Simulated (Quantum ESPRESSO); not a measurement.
# SrCl2 (Fm-3m): phonons by level of theory, part 5 of 5

Wanted: the same phonon run on SrCl2 (Fm-3m) at several levels.

Quantum ESPRESSO 7.5; DFT LDA, scalar-relativistic, plane waves, PseudoDojo norm-conserving pseudopotentials.

So far, mean static dielectric tensor (ions relaxed, fixed cell): step 6 (modes with the sum rule) 7.23; step 11 (PBE PseudoDojo norm-conserving, cell volume +11.0 %) 8.55; step 18 (PBEsol PseudoDojo norm-conserving, cell volume +4.8 %) 7.8.

### Step 19. Check by a frozen phonon, PBEsol, PseudoDojo NC

Level of this step: DFT PBEsol, scalar-relativistic, plane waves, PseudoDojo norm-conserving pseudopotentials (Quantum ESPRESSO).

The atoms are moved along one mode, by 0.015 Å at most in any Cartesian component, and the restoring forces give its frequency without the response code: a check of the response kernel of this functional.

frozen.in

```
 &control
    calculation='scf',
    prefix='x',
    outdir='./tmp',
    pseudo_dir='./pseudo',
    tprnfor=.true.,
 /
 &system
    ibrav=0,
    nat=3,
    ntyp=2,
    ecutwfc=68.0,
    occupations='fixed',
    nbnd=14,
 /
 &electrons
    conv_thr=1.0d-11,
    mixing_beta=0.7,
    electron_maxstep=100,
 /
ATOMIC_SPECIES
 Sr     87.6200  Sr.upf
 Cl     35.4500  Cl.upf
CELL_PARAMETERS angstrom
     0.000000000    3.453226912    3.453226912
     3.453226912    0.000000000    3.453226912
     3.453226912    3.453226912    0.000000000
ATOMIC_POSITIONS crystal
 Sr     0.000000000   0.000000000   0.000000000
 Cl     0.245612207   0.253087937   0.251255826
 Cl     0.754387793   0.746912063   0.748744174
K_POINTS automatic
 6 6 6 0 0 0
```

Started as:

```sh
$ OMP_NUM_THREADS=1 mpirun -n 4 pw.x -nk 4 -in frozen.in > frozen.out
```

The program printed:

```text
[banners, grids, parts of the stress and lines that vanish by symmetry left out]
[banner, memory and clock lines left out]
Program PWSCF v.7.5

[...]
kinetic-energy cutoff     =      68.0000  Ry
     charge density cutoff     =     272.0000  Ry
     scf convergence threshold =      1.0E-11
[...]
Exchange-correlation= PBESOL
                           (   1   4  10   8   0   0   0)
[...]
2 Sym. Ops., with inversion, found
[...]
number of k points=   112
[...]
c_bands:  1 eigenvalues not converged
     c_bands:  1 eigenvalues not converged
     c_bands:  2 eigenvalues not converged
     c_bands:  1 eigenvalues not converged
     c_bands:  2 eigenvalues not converged
     c_bands:  1 eigenvalues not converged
[...]
End of self-consistent calculation
[...]
highest occupied, lowest unoccupied level (ev):     3.3665    8.6203
!    total energy              =    -134.38805164 Ry
[...]
convergence has been achieved in  10 iterations
[...]
atom    1 type  1   force =     0.00000000    0.00000000    0.00000000
     atom    2 type  2   force =    -0.00245832    0.00176202    0.00069075
     atom    3 type  2   force =     0.00245832   -0.00176202   -0.00069075
     Total force =     0.004388     Total SCF correction =     0.000001

     XML data file, charge density, pseudopotentials, collected wavefunctions
```

Wall time 1.7 min (4 MPI ranks of Intel Xeon at 2.50GHz (Skylake/Cascade Lake), shared host).

This step gave:

```
gap on the k-mesh              : 5.254 eV
frequency from the forces      : 179.3 cm⁻¹
frequency from linear response : 180.3 cm⁻¹
```

The forces give 179.3 cm⁻¹ against 180.3 cm⁻¹ from linear response after the sum rule.

### Step 20. Check by a frozen phonon, PBEsol, PseudoDojo NC

The atoms are moved along one mode, by 0.015 Å at most in any Cartesian component, and the restoring forces give its frequency without the response code: a check of the response kernel of this functional.

Edit frozen.in of step 19 so:

```diff
@@ -28,5 +28,5 @@
 ATOMIC_POSITIONS crystal
- Sr     0.000000000   0.000000000   0.000000000
- Cl     0.245612207   0.253087937   0.251255826
- Cl     0.754387793   0.746912063   0.748744174
+ Sr     0.002042886   0.001471848  -0.002072211
+ Cl     0.247475219   0.248181018   0.252560825
+ Cl     0.747475219   0.748181018   0.752560825
 K_POINTS automatic
```

The program printed:

```text
[banners, grids, parts of the stress and lines that vanish by symmetry left out]
[banner, memory and clock lines left out]
Program PWSCF v.7.5

[...]
kinetic-energy cutoff     =      68.0000  Ry
     charge density cutoff     =     272.0000  Ry
     scf convergence threshold =      1.0E-11
[...]
Exchange-correlation= PBESOL
                           (   1   4  10   8   0   0   0)
[...]
number of k points=   112
[...]
c_bands:  1 eigenvalues not converged
     c_bands:  2 eigenvalues not converged
     c_bands:  1 eigenvalues not converged
     c_bands:  2 eigenvalues not converged
     c_bands:  1 eigenvalues not converged
     c_bands:  1 eigenvalues not converged
[...]
c_bands:  1 eigenvalues not converged
[...]
End of self-consistent calculation
[...]
highest occupied, lowest unoccupied level (ev):     3.3662    8.6209
!    total energy              =    -134.38808393 Ry
[...]
convergence has been achieved in  11 iterations
[...]
atom    1 type  1   force =     0.00051686    0.00002518   -0.00301840
     atom    2 type  2   force =    -0.00025974   -0.00003985    0.00150942
     atom    3 type  2   force =    -0.00025712    0.00001467    0.00150899
     Total force =     0.003751     Total SCF correction =     0.000000

     XML data file, charge density, pseudopotentials, collected wavefunctions
```

Elapsed: 96 s, on 4 MPI ranks; 6.4 min of CPU time.

Read from the output:

```
gap on the k-mesh              : 5.255 eV
frequency from the forces      : 140.9 cm⁻¹
frequency from linear response : 140.9 cm⁻¹
```

The forces give 140.9 cm⁻¹ against 140.9 cm⁻¹ from linear response after the sum rule.

### Step 21. Modes along a direction of q (0 0 1)

dynmat.in

```
 &input
    fildyn='g.dyn',
    asr='simple',
    fileig='dynmat.eig',
    q(1)=0.0,
    q(2)=0.0,
    q(3)=1.0,
 /
```

Started as:

```sh
$ dynmat.x -in dynmat.in > dynmat.out
```

The program printed:

```text
[banners, grids, parts of the stress and lines that vanish by symmetry left out]
[banner, memory and clock lines left out]
Program DYNMAT v.7.5

     Reading Dynamical Matrix from file g.dyn
     ...Force constants read
     ...epsilon and Z* read

     Polarizability (A^3 units)
     multiply by 0.597785 for Clausius-Mossotti correction
        13.229091    0.000000    0.000000
         0.000000   13.229091    0.000000
         0.000000    0.000000   13.229091

     IR activities are in (D/A)^2/amu units

# mode   [cm-1]    [THz]      IR
    1     -0.00   -0.0000    0.0000
    2     -0.00   -0.0000    0.0000
[...]
8    180.26    5.4042    0.0000
    9    226.42    6.7880    3.6632

[end of the log left out, with the tail of the file of modes that dynmat.x writes under the same name]
```

Elapsed: 0.67 s, on 1 thread.

Numbers from this step:

```yaml
highest_mode_moved_by_the_lo_to_term: 226.4 cm⁻¹
```

Zone-centre frequencies as printed; negative means imaginary. Modes:

```
mode  frequency (cm⁻¹)
   1                 0
   2                 0
   3                 0
   4             140.9
   5             140.9
   6             180.3
   7             180.3
   8             180.3
   9             226.4
```

The field moves one mode, from 141 to 226 cm⁻¹; the others stay.

### Step 22. All levels side by side

Simple sum rule. Levels:

```csv
functional,potentials,ecutwfc (Ry),k mesh,volume (Å³/atom),pressure (GPa),gap (eV),optical mode 1 (cm⁻¹),optical mode 2 (cm⁻¹),optical mode 3 (cm⁻¹),optical mode 4 (cm⁻¹),optical mode 5 (cm⁻¹),optical mode 6 (cm⁻¹),mean ε∞,CPU time (s)
LDA,PseudoDojo norm-conserving,68,6x6x6,26.19,0,5.103,155.4,155.4,155.4,191.6,191.6,191.6,3.132,1289
PBE,PseudoDojo norm-conserving,68,6x6x6,29.07,0,5.238,125.9,125.9,125.9,171,171,171,2.88,1738
PBEsol,PseudoDojo norm-conserving,68,6x6x6,27.45,0,5.256,140.9,140.9,140.9,180.3,180.3,180.3,3.018,1702
```

### Step 23. Outcome

| Quantity | Value |
| --- | --- |
| space group after relaxation | Fm-3m |
| volume per atom | 26.2 Å³ |
| gap on the k-mesh | 5.10 eV |
| highest optical zone-centre mode (no LO-TO term) | 191.6 cm⁻¹ |
| lowest optical zone-centre mode | 155.4 cm⁻¹ |
| highest mode moved by the LO-TO term | 236.1 cm⁻¹ |
| mean high-frequency dielectric constant | 3.13 |
| largest Born charge in size (third of the trace) | 2.49 e |
| mean static dielectric constant | 7.23 |
| imaginary optical modes at the zone centre, first level (no q mesh in this session) | none |
| highest listed optical mode, LDA with PseudoDojo NC | 191.6 cm⁻¹ |
| highest listed optical mode, PBE with PseudoDojo NC | 171.0 cm⁻¹ |
| highest listed optical mode, PBEsol with PseudoDojo NC | 180.3 cm⁻¹ |

**Reading.** Counted from their means, the levels span 10.4 % in volume and 11.4 % in the highest listed mode. Levels with a larger cell give a softer mode. ε∞ runs from 2.88 to 3.132 over the levels. At the LDA level the optical modes of SrCl2 (Fm-3m) at the zone centre (no LO-TO term) run from 155 to 192 cm⁻¹. Along the directions run, the highest mode that the macroscopic field moves lies at 236 cm⁻¹. Lattice motion raises the mean dielectric constant from 3.132 to 7.233. The Born charge of Cl is -1.245 e against a formal charge of -1, somewhat above it. Of the 6 optical modes, 3 are infrared active alone and 3 are Raman active alone; inversion symmetry keeps the two sets apart. These are harmonic frequencies at zero temperature: anharmonic shifts and linewidths and thermal expansion are left out.

[Host names and launcher messages were left out of these logs when they were recorded.]

[Logs are printed without paths, hosts, clocks, repeated set-up lines and the standing remarks that a program may print on its own settings, such as how far it seeks lower states.]

[Hosts, paths, dates, database ids (printed as entryN), source tags and the programs' standing remarks are cut or masked in the printed files.]
